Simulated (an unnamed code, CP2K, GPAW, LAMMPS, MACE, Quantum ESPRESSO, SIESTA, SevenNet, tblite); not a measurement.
# Running amorphous Ge (61 atoms) with CP2K

How do the settings of CP2K change the result for amorphous Ge (61 atoms)? A plane-wave run serves as the yardstick.

Program: CP2K 2026.2. Level of theory: the method is named at each step. Results are calculated unless marked as measured.

## 1. Set-up

The cell holds 61 atoms: 61 Ge. Its edges and angles: a = 11.099 Å, b = 11.099 Å, c = 11.099 Å, α = 90.0°, β = 90.0°, γ = 90.0°. 61 atoms (61 Ge) placed at random at 5.38 g/cm³, melted at 3500 K for 10 ps at fixed volume with the Tersoff potential (Tersoff, Phys. Rev. B 39, 5566 (1989)). Quenched from 3500 K to 100 K at 5 K/ps and fixed volume, held 5 ps, then minimised at fixed cell.

The yardstick, on the same geometry:

```
method                 : Kohn-Sham DFT, PBE, SSSP efficiency 1.3.0 pseudopotentials, plane waves (Quantum ESPRESSO 7.5); sssp-pbe-1.3.0-efficiency, cutoffs 45/360 Ry, Γ point
r.m.s. force component : 0.2246 eV/Å
longest force          : 0.8539 eV/Å
pressure               : 5.213 GPa
time                   : 2.5 min on 4 MPI ranks of Arm Neoverse V2, shared host
CPU time               : 10 min
```

## 2. PBE, DZVP-MOLOPT-SR, 350/50 Ry, diagonalisation

Method: Kohn-Sham DFT, PBE, GTH-PBE pseudopotentials, Gaussian and plane waves, DZVP-MOLOPT-SR-GTH, diagonalisation.

input.inp reads:

```
&GLOBAL
  PROJECT cell
  RUN_TYPE ENERGY_FORCE
  PRINT_LEVEL LOW
&END GLOBAL
&FORCE_EVAL
  METHOD QS
  STRESS_TENSOR ANALYTICAL
  &DFT
    BASIS_SET_FILE_NAME BASIS_MOLOPT
    POTENTIAL_FILE_NAME GTH_POTENTIALS
    &MGRID
      CUTOFF 350
      REL_CUTOFF 50
    &END MGRID
    &QS
      EPS_DEFAULT 1.0E-12
    &END QS
    &SCF
      SCF_GUESS ATOMIC
      EPS_SCF 5.0E-06
      MAX_SCF 200
      ADDED_MOS 27
      &DIAGONALIZATION
        ALGORITHM STANDARD
      &END DIAGONALIZATION
      &SMEAR ON
        METHOD FERMI_DIRAC
        ELECTRONIC_TEMPERATURE [K] 580
      &END SMEAR
      &MIXING
        METHOD BROYDEN_MIXING
        ALPHA 0.15
        NBROYDEN 12
      &END MIXING
      &PRINT
        &RESTART OFF
        &END RESTART
      &END PRINT
    &END SCF
    &XC
      &XC_FUNCTIONAL PBE
      &END XC_FUNCTIONAL
    &END XC
    &PRINT
      &MULLIKEN ON
      &END MULLIKEN
      &HIRSHFELD ON
        SHAPE_FUNCTION DENSITY
      &END HIRSHFELD
      &MO ON
        EIGENVALUES T
        OCCUPATION_NUMBERS T
        MO_INDEX_RANGE 111 134
        &EACH
          QS_SCF 0
        &END EACH
        ADD_LAST NUMERIC
      &END MO
    &END PRINT
  &END DFT
  &SUBSYS
    &CELL
      A 11.09880 0.00000 0.00000
      B 0.00000 11.09880 0.00000
      C 0.00000 0.00000 11.09880
    &END CELL
    &TOPOLOGY
      COORD_FILE_NAME structure.xyz
      COORD_FILE_FORMAT XYZ
    &END TOPOLOGY
    &KIND Ge
      BASIS_SET DZVP-MOLOPT-SR-GTH-q4
      POTENTIAL GTH-PBE-q4
    &END KIND
  &END SUBSYS
  &PRINT
    &FORCES ON
    &END FORCES
    &STRESS_TENSOR ON
    &END STRESS_TENSOR
  &END PRINT
&END FORCE_EVAL
```

structure.xyz reads:

```xyz
61

Ge 3.82465 3.59313 9.66772
Ge 9.40324 1.21454 6.27471
Ge 7.74097 9.55396 3.94951
Ge 3.55317 8.46084 4.95650
Ge 6.34163 3.29623 9.98448
Ge 2.30078 9.24674 8.70168
Ge 5.69302 11.05962 7.44541
Ge 10.45529 5.28869 6.93475
Ge 8.56461 7.16727 11.00957
Ge 0.48158 9.87360 10.17427
Ge 6.89346 5.87415 4.15661
Ge 1.62009 1.41732 3.19856
Ge 0.85572 9.12321 1.43496
Ge 1.10788 3.76960 3.13475
Ge 10.24564 4.50867 4.50456
Ge 3.00089 1.48791 10.39247
Ge 5.86671 10.06939 10.90069
Ge 3.57159 1.51654 1.61943
Ge 1.74040 5.64885 7.17171
Ge 6.54074 4.18980 5.92099
Ge 10.38493 3.01998 11.02977
Ge 3.22387 8.70856 2.39379
Ge 9.23553 7.70889 7.26550
Ge 8.74197 5.65550 8.89913
Ge 0.68424 1.23974 9.81189
Ge 9.20046 1.14895 1.12320
Ge 4.65062 0.87425 5.48037
Ge 3.27625 4.52198 3.96771
Ge 0.72164 4.84895 0.95294
Ge 9.76017 3.23918 8.58059
Ge 6.09457 0.15416 3.61077
Ge 2.71565 3.49324 7.48215
Ge 2.29468 6.42487 4.98159
Ge 8.07837 10.99281 10.32910
Ge 5.18791 7.07926 8.54530
Ge 10.57571 6.99302 1.58857
Ge 0.06826 6.82388 4.04596
Ge 7.35140 7.85440 5.56427
Ge 5.62687 3.06049 1.44495
Ge 5.42221 8.65640 6.67582
Ge 9.78448 10.52355 4.59701
Ge 8.37671 2.91421 4.83874
Ge 4.34030 3.23486 5.70012
Ge 4.16083 10.74708 9.30812
Ge 4.69646 10.53076 1.84584
Ge 2.80700 5.48714 10.90934
Ge 10.89614 11.08470 2.50600
Ge 0.65427 1.92131 7.34607
Ge 8.31589 4.48547 0.20844
Ge 4.33042 6.85617 1.15905
Ge 5.12254 5.15917 2.60489
Ge 6.08270 7.70523 10.75984
Ge 6.51422 5.06338 8.18459
Ge 7.46727 1.97004 2.70300
Ge 2.78247 6.89546 8.91900
Ge 9.38481 9.03387 9.50357
[... 1 atom lines left out ...]
Ge 8.78448 5.42043 2.63119
Ge 2.14118 0.74406 5.54241
Ge 1.84740 9.55729 6.30856
Ge 10.82078 8.64985 5.62709
```

Run with:

```bash
OMP_NUM_THREADS=2 cp2k.psmp -i input.inp > output.txt
```

Numbers of over 12 decimals in the logs are rounded to 6 here.

What it wrote:

```text
CP2K| version string:                                       CP2K version 2026.2
 CP2K| Input file name                                                 input.inp
 GLOBAL| Basis set file name                                        BASIS_MOLOPT
 GLOBAL| Potential file name                                      GTH_POTENTIALS
 GLOBAL| Run type                                                   ENERGY_FORCE
 GLOBAL| Total number of message passing processes                             1
 GLOBAL| Number of threads for this process                                    2
 TOTAL NUMBERS AND MAXIMUM NUMBERS
  Total number of            - Atomic kinds:                                   1
                             - Atoms:                                         61
                             - Shell sets:                                    61
                             - Shells:                                       305
                             - Primitive Cartesian functions:                244
                             - Cartesian basis functions:                    854
                             - Spherical basis functions:                    793
  Maximum angular momentum of the orbital basis functions:                     2
 SCF PARAMETERS         Density guess:                                    ATOMIC
                        max_scf:                                             200
                        eps_scf:                                        5.00E-06
                        added MOs                                        27    0
                        Mixing method:                            BROYDEN_MIXING
                                                charge density mixing in g-space
                        Smear method:                                FERMI_DIRAC
                        Electronic temperature [K]:                        580.0
                        Electronic temperature [a.u.]:                  1.84E-03
                        Accuracy threshold:                             1.00E-10
 Extrapolation method: initial_guess
 Number of electrons:                                                        244
 Number of occupied orbitals:                                                122
 Number of molecular orbitals:                                               149
 Number of orbital functions:                                                793
 Number of independent orbital functions:                                    793
 SCF WAVEFUNCTION OPTIMIZATION
  Step     Update method      Convergence         Total energy    Change
     1 NoMix/Diag. 0.15E+00     0.52125065      -241.8056612324 -2.42E+02
     2 Broy./Diag. 0.15E+00     0.02728709      -238.5514431125  3.25E+00
     3 Broy./Diag. 0.15E+00     0.07883973      -238.5359167416  1.55E-02
     4 Broy./Diag. 0.15E+00     0.04098395      -238.9910492490 -4.55E-01
[...]
15 Broy./Diag. 0.15E+00     0.00001124      -239.0337594618 -3.07E-04
    16 Broy./Diag. 0.15E+00     0.00000311      -239.0338791473 -1.20E-04
  *** SCF run converged in    16 steps ***
  Electronic density on regular grids:       -243.9999999999        0.0000000001
  Core density on regular grids:              243.9999999991       -0.0000000009
  Total charge density on r-space grids:       -0.0000000008
  Total charge density g-space grids:          -0.0000000008
  Overlap energy of the core charge distribution:               6.02414e-07
  Self energy of the core charge distribution:               -509.860216
  Core Hamiltonian energy:                                    122.261397
  Hartree energy:                                             220.148000
  Exchange-correlation energy:                                -71.575583
  Electronic entropic energy:                                  -0.00747779
  Fermi energy:                                                 0.160665
  Total energy:                                              -239.033879
  Total energy (extrapolated to T->0):                       -239.030140
 MO| EIGENVALUES AND OCCUPATION NUMBERS
 MO|
 MO|  Index      Eigenvalue [a.u.]        Eigenvalue [eV]             Occupation
 MO|    111               0.125378               3.411705               2.000000
 MO|    112               0.128228               3.489255               2.000000
 MO|    113               0.131473               3.577560               2.000000
[...]
MO|    133               0.207658               5.650657               0.000000
 MO|    134               0.211828               5.764123               0.000000
 MO| Sum:                                                             244.000000
 MO| E(Fermi):            0.160665 a.u.          4.371919 eV
 !-----------------------------------------------------------------------------!
                     Mulliken Population Analysis
 #  Atom  Element  Kind  Atomic population                           Net charge
       1     Ge       1          4.023395                             -0.023395
       2     Ge       1          3.963478                              0.036522
       3     Ge       1          3.969884                              0.030116
[...]
60     Ge       1          4.002052                             -0.002052
      61     Ge       1          4.023771                             -0.023771
 # Total charge                            244.000000                  0.000000
 !-----------------------------------------------------------------------------!
 !-----------------------------------------------------------------------------!
                           Hirshfeld Charges
  #Atom  Element  Kind  Ref Charge     Population                    Net charge
      1       Ge     1       4.000          4.010                        -0.010
      2       Ge     1       4.000          3.980                         0.020
      3       Ge     1       4.000          3.992                         0.008
[...]
60       Ge     1       4.000          4.000                        -0.000
     61       Ge     1       4.000          4.020                        -0.020
  Total Charge                                                           -0.000
 !-----------------------------------------------------------------------------!
 ENERGY| Total FORCE_EVAL ( QS ) energy [hartree]           -239.033942
 FORCES| Atomic forces [hartree/bohr]
 FORCES|   Atom     x               y               z               |f|
 FORCES|      1  4.01498650E-03  5.41637015E-03  1.56336331E-03   6.92107557E-03
 FORCES|      2  2.09570140E-03 -7.73786640E-03  5.83512718E-03   9.91540468E-03
 FORCES|      3 -5.36112936E-03 -2.33470327E-03 -8.44200873E-03   1.02693748E-02
[...]
FORCES|     60 -3.57077029E-03  5.56291283E-03 -2.20958853E-03   6.96984082E-03
 FORCES|     61  1.47408272E-03  2.22347022E-03  2.69173495E-03   3.78974626E-03
 FORCES| Sum     1.02547481E-06  1.56140028E-06  5.75072796E-07
 FORCES| Total atomic force                                       1.95455318E-06
 STRESS| Analytical stress tensor [bar]
 STRESS|                        x                   y                   z
 STRESS|      x        6.09011638010E+04  -4.57587647710E+03   3.46389832888E+03
 STRESS|      y       -4.57587647710E+03   7.29791528079E+04  -8.78968025949E+03
 STRESS|      z        3.46389832888E+03  -8.78968025949E+03   5.74208880837E+04
 STRESS| 1/3 Trace                                             6.37670682308E+04
```

Banners, paths, timers and routine set-up lines are dropped from the logs unmarked, and long logs keep their key lines alone; longer cuts are marked.

Numbers from this run, and their distance from the reference:

```yaml
r_m_s_force_component: 0.2307 eV/Å
r_m_s_difference_of_force_components: 23.76 meV/Å
longest_difference_of_force_vectors: 77.52 meV/Å
force_difference_over_r_m_s_force: 10.58 %
slope_of_forces_against_the_reference_s: 1.022
correlation_of_force_components: 0.9949
pressure: 6.377 GPa
pressure_difference: 1.164 GPa
```

The surroundings of Ge23, which has 5 bonded neighbours where the commonest count for Ge is 4, nearest first, numbered as they follow in the input and with coordinates relative to it.

| atom | x | y | z | distance (Å) | bonds | Hirshfeld charge (e) | Fx | Fy | Fz (eV/Å) |
| --- | --- | --- | --- | --- | --- | --- | --- | --- | --- |
| Ge23 | 0.00 | 0.00 | 0.00 | 0.00 | 5 | 0.02 | -0.33 | -0.32 | -0.13 |
| Ge61 | 1.59 | 0.94 | -1.64 | 2.47 | 4 | -0.02 | 0.08 | 0.11 | 0.14 |
| Ge38 | -1.88 | 0.15 | -1.70 | 2.54 | 4 | -0.01 | 0.44 | -0.43 | 0.00 |
| Ge56 | 0.15 | 1.32 | 2.24 | 2.61 | 4 | 0.01 | -0.12 | -0.04 | -0.06 |
| Ge24 | -0.49 | -2.05 | 1.63 | 2.67 | 6 | -0.03 | 0.13 | 0.58 | -0.02 |
| Ge8 | 1.22 | -2.42 | -0.33 | 2.73 | 5 | 0.02 | -0.27 | -0.02 | -0.24 |
| Ge9 | -0.67 | -0.54 | 3.74 | 3.84 | 5 | 0.00 | 0.15 | -0.09 | -0.10 |
| Ge37 | 1.93 | -0.89 | -3.22 | 3.86 | 4 | 0.01 | -0.24 | -0.06 | 0.02 |
| Ge53 | -2.72 | -2.65 | 0.92 | 3.90 | 4 | 0.00 | 0.08 | 0.11 | -0.09 |

Forces lie 11 % from the reference's.

## 3. PBE, TZV2P-MOLOPT (SR for Ge), 350/50 Ry, diagonalisation

Method: Kohn-Sham DFT, PBE, GTH-PBE pseudopotentials, Gaussian and plane waves, TZV2P-MOLOPT-GTH, diagonalisation.

Changes to input.inp since step 2:

```diff
@@ -10,2 +10,3 @@
     BASIS_SET_FILE_NAME BASIS_MOLOPT
+    BASIS_SET_FILE_NAME BASIS_MOLOPT_UCL
     POTENTIAL_FILE_NAME GTH_POTENTIALS
@@ -67,8 +68,31 @@
     &END CELL
-    &TOPOLOGY
-      COORD_FILE_NAME structure.xyz
-      COORD_FILE_FORMAT XYZ
-    &END TOPOLOGY
+    &COORD
+      Ge 3.82465 3.59313 9.66772
+      Ge 9.40324 1.21454 6.27471
+      Ge 7.74097 9.55396 3.94951
+      Ge 3.55317 8.46084 4.95650
+      Ge 6.34163 3.29623 9.98448
+      Ge 2.30078 9.24674 8.70168
+      Ge 5.69302 11.05962 7.44541
+      Ge 10.45529 5.28869 6.93475
+      Ge 8.56461 7.16727 11.00957
+      Ge 0.48158 9.87360 10.17427
+      Ge 6.89346 5.87415 4.15661
+      Ge 1.62009 1.41732 3.19856
+      Ge 0.85572 9.12321 1.43496
+      Ge 1.10788 3.76960 3.13475
+      Ge 10.24564 4.50867 4.50456
+      Ge 3.00089 1.48791 10.39247
+      Ge 5.86671 10.06939 10.90069
+      Ge 3.57159 1.51654 1.61943
+      Ge 1.74040 5.64885 7.17171
+      Ge 6.54074 4.18980 5.92099
+[... 37 atom lines left out ...]
+      Ge 8.78448 5.42043 2.63119
+      Ge 2.14118 0.74406 5.54241
+      Ge 1.84740 9.55729 6.30856
+      Ge 10.82078 8.64985 5.62709
+    &END COORD
     &KIND Ge
-      BASIS_SET DZVP-MOLOPT-SR-GTH-q4
+      BASIS_SET TZV2P-MOLOPT-SR-GTH-q4
       POTENTIAL GTH-PBE-q4
```

Run with:

```bash
OMP_NUM_THREADS=1 mpirun -np 4 cp2k.psmp -i input.inp > output.txt
```

What it wrote:

```text
CP2K| version string:                                       CP2K version 2026.2
 CP2K| Input file name                                                 input.inp
 GLOBAL| Basis set file name                                        BASIS_MOLOPT
 GLOBAL| Potential file name                                      GTH_POTENTIALS
[... lines left out ...]
 Number of electrons:                                                        244
[... lines left out ...]
  Step     Update method    Convergence         Total energy    Change
[... lines left out ...]
  *** SCF run converged in    16 steps ***
[... lines left out ...]
  Fermi energy:                                                 0.158210
  Total energy:                                              -239.208332
  Total energy (extrapolated to T->0):                       -239.204570
[... lines left out ...]
 MO| E(Fermi):            0.158210 a.u.          4.305108 eV
[... lines left out ...]
 ENERGY| Total FORCE_EVAL ( QS ) energy [hartree]           -239.208421
[... lines left out ...]
 FORCES|      1  4.00151521E-03  5.81187422E-03  1.64210311E-03   7.24475732E-03
 FORCES|      2  2.24382055E-03 -7.43742324E-03  6.39289170E-03   1.00607683E-02
 FORCES|      3 -5.40424482E-03 -2.11496740E-03 -8.11533470E-03   9.97685353E-03
[...]
FORCES|     60 -3.42813004E-03  5.19934304E-03 -2.02102665E-03   6.54750276E-03
 FORCES|     61  1.42991411E-03  1.91696775E-03  2.71172296E-03   3.61564118E-03
 FORCES| Sum     1.74469926E-06  2.13341206E-06  8.47697453E-07
 FORCES| Total atomic force                                       2.88340311E-06
 STRESS| Analytical stress tensor [bar]
 STRESS|                        x                   y                   z
 STRESS|      x        5.73226640320E+04  -4.61778514350E+03   3.40310574611E+03
 STRESS|      y       -4.61778514350E+03   6.92656242497E+04  -8.69675676898E+03
 STRESS|      z        3.40310574611E+03  -8.69675676898E+03   5.40493799631E+04
 STRESS| 1/3 Trace                                             6.02125560816E+04
```

Compared with the plane-wave run:

* r.m.s. force component: 0.2317 eV/Å
* r.m.s. difference of force components: 17.54 meV/Å
* longest difference of force vectors: 67.78 meV/Å
* force difference over r.m.s. force: 7.812 %
* slope of forces against the reference's: 1.029
* correlation of force components: 0.9975
* pressure: 6.021 GPa
* pressure difference: 0.8083 GPa

Against the first run (11 %), the force difference from the reference is 7.8 %, with 1342 basis functions against 793: the larger basis brings the forces nearer.

[end of part 1 of 3]

[Also dropped from logs without a mark: logging warnings of Python, and SIESTA's first energy breakdown and zero terms.]

[Logs are printed without paths, hosts, clocks, repeated set-up lines and the standing remarks that a program may print on its own settings, such as how far it seeks lower states.]

[Hosts, paths, dates, database ids (printed as entryN), source tags and the programs' standing remarks are cut or masked in the printed files.]
